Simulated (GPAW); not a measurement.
# Bands by layer and vacuum level of trilayer MgCl2, part 2 of 3

Aim: the bands that angle-resolved photoemission would see on trilayer MgCl2, and the vacuum level.

GPAW 26.7.0; DFT, PBEsol, PAW datasets of GPAW, plane waves, scalar-relativistic.

So far, gap on the k-mesh (eV): step 2 (relaxing the atoms) 4.96.

### 3. Bands by layer

The main run: bands along the zone's path, each state's share in the top and middle regions, the DOS and the planar potential.

Contents of run.py:

```python
import json
import numpy as np
from ase import Atoms
from ase.parallel import paropen
from gpaw import GPAW, PW, FermiDirac, Mixer, MixerDif, setup_paths

setup_paths.insert(0, '.')
atoms = Atoms(['Cl', 'Mg', 'Cl', 'Cl', 'Mg', 'Cl', 'Cl', 'Mg', 'Cl'],
              cell=[[3.933483, 0.0, 0.0], [0.0, 3.933483, 0.0], [0.0, 0.0, 28.990613]],
              scaled_positions=[[0.0, 0.5, 0.740561], [0.5, 0.5, 0.695331], [0.5, -0.0, 0.650143], [-0.0, 0.5, 0.545219], [0.5, 0.5, 0.5], [0.5, 0.0, 0.454781], [0.0, 0.5, 0.349857], [0.5, 0.5, 0.304669], [0.5, 0.0, 0.259439]],
              pbc=(True, True, True))
params = dict(mode=PW(420),
              xc='PBEsol',
              kpts={'size': (8, 8, 1), 'gamma': True},
              occupations=FermiDirac(0.02),
              nbands=-15,
              maxiter=200,
              txt='gs.txt',
              mixer=Mixer(0.05, 8, 80))
atoms.calc = calc = GPAW(**params)
atoms.get_potential_energy()
ef = calc.get_fermi_level()
nk, ns = len(calc.get_ibz_k_points()), calc.get_number_of_spins()
out = dict(free=atoms.get_potential_energy(force_consistent=True), ef=ef, nel=calc.get_number_of_electrons(), cell=atoms.cell[:], frac=atoms.get_scaled_positions(wrap=False),
           eig=[[calc.get_eigenvalues(k, s) for k in range(nk)] for s in range(ns)], forces=atoms.get_forces(apply_constraint=False))
out['v'] = calc.get_electrostatic_potential().mean(axis=(0, 1))
out['site_potential'] = calc.get_atomic_electrostatic_potentials()
dos = calc.dos(shift_fermi_level=False)
e = ef + np.arange(-30, 12, 0.05)
out['e'], out['dos'] = e - ef, dos.raw_dos(e, width=0.12)
kpts = [[0.5, 0.5, 0.0], [0.475, 0.475, 0.0], [0.45, 0.45, 0.0], [0.425, 0.425, 0.0], ..., [0.5, 0.464286, 0.0]]  # list cut here
bands = calc.fixed_density(kpts=kpts, symmetry='off', txt='bands.txt', convergence={'bands': -3})
out['band_e'] = [[bands.get_eigenvalues(k, s) for k in range(len(kpts))] for s in range(ns)]
bands.write('bands.gpw', mode='all')
with paropen('out.json', 'w') as f:
    json.dump(out, f, default=lambda a: a.tolist())
```

Command:

```sh
> gpaw-setup -f PBEsol Cl > setup.log
> gpaw-setup -f PBEsol Mg > setup.log
> OMP_NUM_THREADS=1 mpirun -n 4 gpaw python run.py > run.log
```

Log:

```text
__  _  _
 | _ |_)|_||  |
 |__||  | ||/\| - 26.7.0

units:  Angstrom and eV
cores:  4
OpenMP: True

Versions:

Paths:

Git-hashes:

OMP_NUM_THREADS: 1

Environment variables:
  GPAW_CPUPY:          False
  GPAW_DEBUG:          False
  GPAW_MPI_BACKEND:    cgpaw
  GPAW_MPI_OPTIONS:    None
  GPAW_NO_C_EXTENSION: False
  GPAW_NO_GPU_MPI:     False
  GPAW_TRACE:          False
  GPAW_USE_GPUS:       False

Input parameters:
  mode=PW(ecut=420.0),
  kpts=MonkhorstPack(size=(8, 8, 1), gamma=True),
  maxiter=200,
  mixer=Pulay(name='pulay', nmaxold=8, beta=0.05, weight=80, sigma=0.015, g_ss=None),
  nbands=-15,
  occupations=Occupations(name='fermi-dirac', width=0.02, fixmagmom=False),
  xc=XC(name='PBEsol')

Diagonalizing LCAO Hamiltonian
Converting LCAO to pw mode
   .---------.
  /|         |
 * |         |
 | |         |
 | |         |
 | |         |
 | |         |
 | |         |
 | |         |
 | |         |
 |Cl         |
 | |         |
 | |   Mg    |
 | |         |
 | |         |
 | |  Cl     |
 | |         |
 |Cl         |
 | |         |
 | |   Mg    |
 | |         |
 | |         |
 | |  Cl     |
 | |         |
 |Cl         |
 | |         |
 | |   Mg    |
 | |         |
 | |         |
 | |  Cl     |
 | |         |
 | |         |
 | |         |
 | |         |
 | |         |
 | |         |
 | .---------.
 |/         /
 *---------*

Atoms  # Å, Bohr magnetons
|   | symbol |        x |        y |         z |    initial magnetic moments |
|---|--------|----------|----------|-----------|-----------------------------|
| 0 |     Cl | 0.000000 | 1.966741 | 21.469317 | ( 0.0000,  0.0000,  0.0000) |
| 1 |     Mg | 1.966741 | 1.966741 | 20.158072 | ( 0.0000,  0.0000,  0.0000) |
| 2 |     Cl | 1.966741 | 0.000000 | 18.848044 | ( 0.0000,  0.0000,  0.0000) |
| 3 |     Cl | 0.000000 | 1.966741 | 15.806233 | ( 0.0000,  0.0000,  0.0000) |
| 4 |     Mg | 1.966741 | 1.966741 | 14.495306 | ( 0.0000,  0.0000,  0.0000) |
| 5 |     Cl | 1.966741 | 0.000000 | 13.184380 | ( 0.0000,  0.0000,  0.0000) |
| 6 |     Cl | 0.000000 | 1.966741 | 10.142569 | ( 0.0000,  0.0000,  0.0000) |
| 7 |     Mg | 1.966741 | 1.966741 |  8.832541 | ( 0.0000,  0.0000,  0.0000) |
| 8 |     Cl | 1.966741 | 0.000000 |  7.521296 | ( 0.0000,  0.0000,  0.0000) |

Unit cell  # Å
| periodic |        x |        y |         z |   lengths |    angles |
|----------|----------|----------|-----------|-----------|-----------|
|      yes | 3.933483 | 0.000000 |  0.000000 |  3.933483 | 90.000000 |
|      yes | 0.000000 | 3.933483 |  0.000000 |  3.933483 | 90.000000 |
|      yes | 0.000000 | 0.000000 | 28.990613 | 28.990613 | 90.000000 |

Number of symmetries: 8
Symmetry operations  # r_c * U_cc + t_c -> r_c
|   | kind |            matrix            |
|---|------|------------------------------|
| 0 |  E   |  1, 0, 0,  0, 1, 0,  0, 0, 1 |
| 1 |  σ   |  1, 0, 0,  0,-1, 0,  0, 0, 1 |
| 2 |  C2  |  0, 1, 0,  1, 0, 0,  0, 0,-1 |
| 3 |  S4  |  0, 1, 0, -1, 0, 0,  0, 0,-1 |
| 4 |  S4  |  0,-1, 0,  1, 0, 0,  0, 0,-1 |
| 5 |  C2  |  0,-1, 0, -1, 0, 0,  0, 0,-1 |
| 6 |  σ   | -1, 0, 0,  0, 1, 0,  0, 0, 1 |
| 7 |  C2  | -1, 0, 0,  0,-1, 0,  0, 0, 1 |

BZ-sampling:
  Number of BZ points: 64
  Number of IBZ points: 15

  Monkhorst-Pack size: [8, 8, 1]
  Monkhorst-Pack shift: [0.0625, 0.0625, 0.0]

K-points  # in reciprocal-cell coordinates
|     |                                coordinates |     weight |
|-----|--------------------------------------------|------------|
|   0 | (  0.00000000,   0.00000000,   0.00000000) | 0.01562500 |
|   1 | (  0.12500000,   0.00000000,   0.00000000) | 0.06250000 |
|   2 | (  0.12500000,   0.12500000,   0.00000000) | 0.06250000 |
|   3 | (  0.25000000,   0.00000000,   0.00000000) | 0.06250000 |
|   4 | (  0.25000000,   0.12500000,   0.00000000) | 0.12500000 |
|   5 | (  0.25000000,   0.25000000,   0.00000000) | 0.06250000 |
|   6 | (  0.37500000,   0.00000000,   0.00000000) | 0.06250000 |
|   7 | (  0.37500000,   0.12500000,   0.00000000) | 0.12500000 |
|   8 | (  0.37500000,   0.25000000,   0.00000000) | 0.12500000 |
|   9 | (  0.37500000,   0.37500000,   0.00000000) | 0.06250000 |
| ... |                                            |            |
|  14 | (  0.50000000,   0.50000000,   0.00000000) | 0.01562500 |

Plane wave coefficients: 8833
Cutoff: 420.0 eV

Spin-components: 1 (collinear spins)
Bands:           51
Projectors:      45
Spin-degeneracy: 2
Datatype:        complex128

  Storage: CPU
  Wave functions: 108_115_920 bytes (27_028_980 per core)
  Projectors: 59_357_760 bytes (14_839_440 per core)

Parallelization:
  kpt:    4
  domain: 1
  band:   1

Density:
  Valence electrons: 72.0
  Components: 1
  Grid points: [ 20  20 140]
  Charge: 0.0  # |e|

Potential:
  Grid points: [ 20  20 140]

species:
  Cl:
    name:    Chlorine
    Z:       17.0
    valence: 7
    core:    10
    charge:  0.0  # [|e|]
    compensation charges:
      type: gauss
      rc: 0.25  # [Å]
      lmax: 2
    cutoffs:
      filter: 1.40  # [Å]
      core: 1.49  # [Å]
    projectors
    | kind |    occ | energy [eV] | rcut [Å] |
    |------|--------|-------------|----------|
    |   3s |  2.000 |     -20.615 |    0.794 |
    |   3p |  5.000 |      -8.561 |    0.794 |
    |    s |        |       6.597 |    0.794 |
    |    p |        |      18.651 |    0.794 |
    |    d |        |       0.000 |    0.794 |

    Using partial waves for Cl as LCAO basis

  Mg:
    name:    Magnesium
    Z:       12.0
    valence: 10
    core:    2
    charge:  0.0  # [|e|]
    compensation charges:
      type: gauss
      rc: 0.33  # [Å]
      lmax: 2
    cutoffs:
      filter: 1.86  # [Å]
      core: 0.54  # [Å]
    projectors
    | kind |    occ | energy [eV] | rcut [Å] |
    |------|--------|-------------|----------|
    |   2s |  2.000 |     -79.588 |    1.090 |
    |   3s |  2.000 |      -4.679 |    1.090 |
    |   2p |  6.000 |     -46.550 |    1.085 |
    |   3p |  0.000 |      -1.306 |    1.085 |
    |    d |        |       0.000 |    1.037 |

    Using partial waves for Mg as LCAO basis

Reference energy: -91529.681130  # eV

eigensolver:
  PPCG
  Converge bands: occupied
  niter=2

density mixing:
  Pulay-Mixer
  Linear mixing parameters: 0.05
  Old densities: 8
  Fourier metric: weight=80, sigma=0.015

occupation numbers:
  Fermi-Dirac:
    width: 0.0200  # eV

poisson solver:
  ecut: 3360.0  # eV

xc functional:
  name: PBEsol with 2 nearest neighbor stencil

Initialization done in: 2.078 s

convergence criteria:
- Maximum [total energy] change in last 3 cyles: 0.0005 eV / valence electron
- Maximum integral of absolute [dens]ity change: 0.0001 electrons / valence electron
- Maximum integral of absolute [eigenst]ate change: 4e-08 eV^2 / valence electron
maximum number of iterations: 200

SCF iterations
|iter     |     time |      energy | eigst |  dens |
|---------|----------|-------------|-------|-------|
|iter:   1|       0s |  -33.667931 | -0.14 |       |
|iter:   2|       1s |  -33.532014 | -1.24 | -1.20 |
|iter:   3|       2s |  -32.851945 | -1.39 | -1.25 |
|iter:   4|       3s |  -32.716076 | -1.50 | -1.46 |
|iter:   5|       4s |  -32.734722 | -2.32 | -1.65 |
|iter:   6|       5s |  -32.742131c| -2.73 | -2.15 |
|iter:   7|       6s |  -32.734688c| -3.23 | -2.37 |
|iter:   8|       7s |  -32.733515c| -3.44 | -2.78 |
|iter:   9|       8s |  -32.733598c| -4.34 | -3.06 |
|iter:  10|       9s |  -32.733551c| -4.74 | -3.22 |
|iter:  11|      10s |  -32.733567c| -4.73 | -3.47 |
|iter:  12|      11s |  -32.733548c| -5.37 | -3.63 |
|iter:  13|      12s |  -32.733548c| -5.55 | -3.88 |
|iter:  14|      13s |  -32.733547c| -6.16 | -4.02c|
|iter:  15|      14s |  -32.733547c| -6.48 | -4.49c|
|iter:  16|      15s |  -32.733546c| -6.77 | -4.69c|
|iter:  17|      16s |  -32.733546c| -7.12 | -4.94c|
|iter:  18|      17s |  -32.733546c| -7.40c| -5.04c|

Converged in 18 steps
SCF loop duration: 17.396 s (0.966 s/step)
Energy contributions relative to reference atoms: (reference = -91529.681130)

Energy contributions:
  Kinetic:          27.013870
  Coulomb:         -26.731047
  Zero:             -0.143746
  External:          0.000000
  Xc:              -32.872623
  Entropy:          -0.000000
  Spinorbit:         0.000000
  ----------------------------
  Free energy:     -32.733546
  Extrapolated:    -32.733546

dipole moment: (-44.194691, -44.194691, 0.000102)  # |e|*Ang

Fermi level: -1.888
Eigenvalues  # (at kpt = [0.000, 0.000, 0.000])
| band index |      eig [eV] | occ [0-2] |
|------------|---------------|-----------|
|          0 |       -77.243 |     2.000 |
|        ... |               |           |
|         28 |        -4.701 |     2.000 |
|         29 |        -4.473 |     2.000 |
|         30 |        -4.185 |     2.000 |
|         31 |        -4.185 |     2.000 |
|         32 |        -4.158 |     2.000 |
|         33 |        -4.158 |     2.000 |
|         34 |        -4.132 |     2.000 |
|         35 |        -4.132 |     2.000 |
|         36 |         0.884 |     0.000 |
|         37 |         1.232 |     0.000 |
|         38 |         1.692 |     0.000 |
|         39 |         2.301 |     0.000 |
|         40 |         2.395 |     0.000 |
|         41 |         2.430 |     0.000 |
|         42 |         3.658 |     0.000 |
|         43 |         3.890 |     0.000 |
|        ... |               |           |
|         50 |         6.663 |     0.000 |

Gap: 4.963 eV
Transition (v -> c):
  (s=0, k=10, n=35, [0.50, 0.00, 0.00]) -> (s=0, k=0, n=36, [0.00, 0.00, 0.00])
Direct/indirect transitions are different
Direct gap: 5.017 eV
Transition at: (s=0, k=0, n=35, [0.00, 0.00, 0.00])

Forces  # eV/Ang
|        x |       y |        z |
|----------|---------|----------|
|  0.00000 | 0.00000 | -0.00242 |  # Cl   0
|  0.00000 | 0.00000 | -0.00204 |  # Mg   1
|  0.00000 | 0.00000 | -0.00466 |  # Cl   2
|  0.00000 | 0.00000 |  0.00131 |  # Cl   3
|  0.00000 | 0.00000 |  0.00000 |  # Mg   4
| -0.00000 | 0.00000 | -0.00131 |  # Cl   5
| -0.00000 | 0.00000 |  0.00466 |  # Cl   6
|  0.00000 | 0.00000 |  0.00204 |  # Mg   7
|  0.00000 | 0.00000 |  0.00242 |  # Cl   8

Force computation time: 0.186  # s

timing:  # [seconds]
  Total:  128.487  # ━━━━━━━━━━━━━━━━━━━━━━━━━━━━━━━━━━━━━━━━━━━━━━━━━━━━━━━━
  Init:     1.850  # ━
  SCF:     17.396  # ━━━━━━━╸
  Forces:   0.186  #

Max RSS: 471.523  # MiB
```

Wall time 2.2 min (4 MPI ranks of AMD EPYC 9R45, shared host).

This step gave:

- Fermi energy: -1.888 eV
- upper vacuum level less the lowest empty level (Kohn–Sham affinity): 3.085 eV

A(k,E), total over k along the path and E. Zero: valence-band maximum.

Ten even steps from '_' (0.0 eV⁻¹) to '@' (10.7 eV⁻¹), each cell a mean:
```
++++++::....::::::----______::==::__..--------..____::==++++
______________..::..::--====::..::==--..____________________
________________..::::......::--..__________________________
____________________..::::::..______________________________
____________________________________________________________
____________________________________________________________
____________________________________________________________
____________________________________________________________
____________________________________________________________
____________________________________________________________
____________________________________________________________
____________________________________________________________
....::::======++##%%%%@@@@@@%%%%##****++++++++++====::::....
****############**++==========++++**********####%%%%@@##****
@@@@%%%%%%##++++++**##@@@@@@##**++******++++****++==++##@@@@
==============**####++++++++++++======----==----++**++======
____..::--====--..____________..--==--::..............______
====--::..____________________________::----------::----====
____________________________________________________________
____________________________________________________________
____________________________________________________________
____________________________________________________________
```
Columns: k along the path (Å⁻¹) from 0 to 2.73; rows upwards: E (eV) from -5.51 to 7.15.

A(k,E), top over k along the path and E. Zero: valence-band maximum.

Ten even steps from '_' (0.00 eV⁻¹) to '@' (2.22 eV⁻¹), each cell a mean:
```
****++::....----::--::______::==--____::::::::..____..==****
______________..::..::------::..::::::______________________
________________..::--::..::::::..__________________________
____________________..------..______________________________
____________________________________________________________
____________________________________________________________
____________________________________________________________
____________________________________________________________
____________________________________________________________
____________________________________________________________
____________________________________________________________
____________________________________________________________
......::------++**####%%%%%%%%%%######%%%%##**##++==--::....
**##%%%%%%##%%####++==========--====++++++++**##%%@@@@@@##**
@@%%######**++++++####@@%%%%##++----::::::::::------==**%%@@
==============++##**++++++++****++==--------::::------------
____..::--====--..____________..==++++--::::::::::::..______
==----::..____________________________--============--======
____________________________________________________________
____________________________________________________________
____________________________________________________________
____________________________________________________________
```
Columns: k along the path (Å⁻¹) from 0 to 2.73; rows upwards: E (eV) from -5.51 to 7.15.

A(k,E), middle over k along the path and E. Zero: valence-band maximum.

Ten even steps from '_' (0.0 eV⁻¹) to '@' (3.2 eV⁻¹), each cell a mean:
```
--====--....::::::----______::--..____::------..____::====--
______________....::::--==--::::::----....__________________
________________......::::::::::..__________________________
____________________..........______________________________
____________________________________________________________
____________________________________________________________
____________________________________________________________
____________________________________________________________
____________________________________________________________
____________________________________________________________
____________________________________________________________
____________________________________________________________
......--======**##@@%%@@@@@@%%%%##********++++++====--......
++****************====------======++++++++++++**######****++
@@%%%%%%%%##++====++##@@@@@@##**++******++++****++==++##%%@@
==============++####++======++++====------------==**++======
____..::--====--..____________..--==--::..............______
++==----..____________________________::----==----------==++
____________________________________________________________
____________________________________________________________
____________________________________________________________
____________________________________________________________
```
Columns: k along the path (Å⁻¹) from 0 to 2.73; rows upwards: E (eV) from -5.51 to 7.15.

(Part 2 of 3 ends here.)

[Logs are printed without paths, hosts, clocks, repeated set-up lines and the standing remarks that a program may print on its own settings, such as how far it seeks lower states.]

[Hosts, paths, dates, database ids (printed as entryN), source tags and the programs' standing remarks are cut or masked in the printed files.]

[Maps of the electrostatic potential energy from the unnamed code leave out the sawtooth potential of an applied field or a dipole correction, so their vacuum need not be flat; work functions include it.]
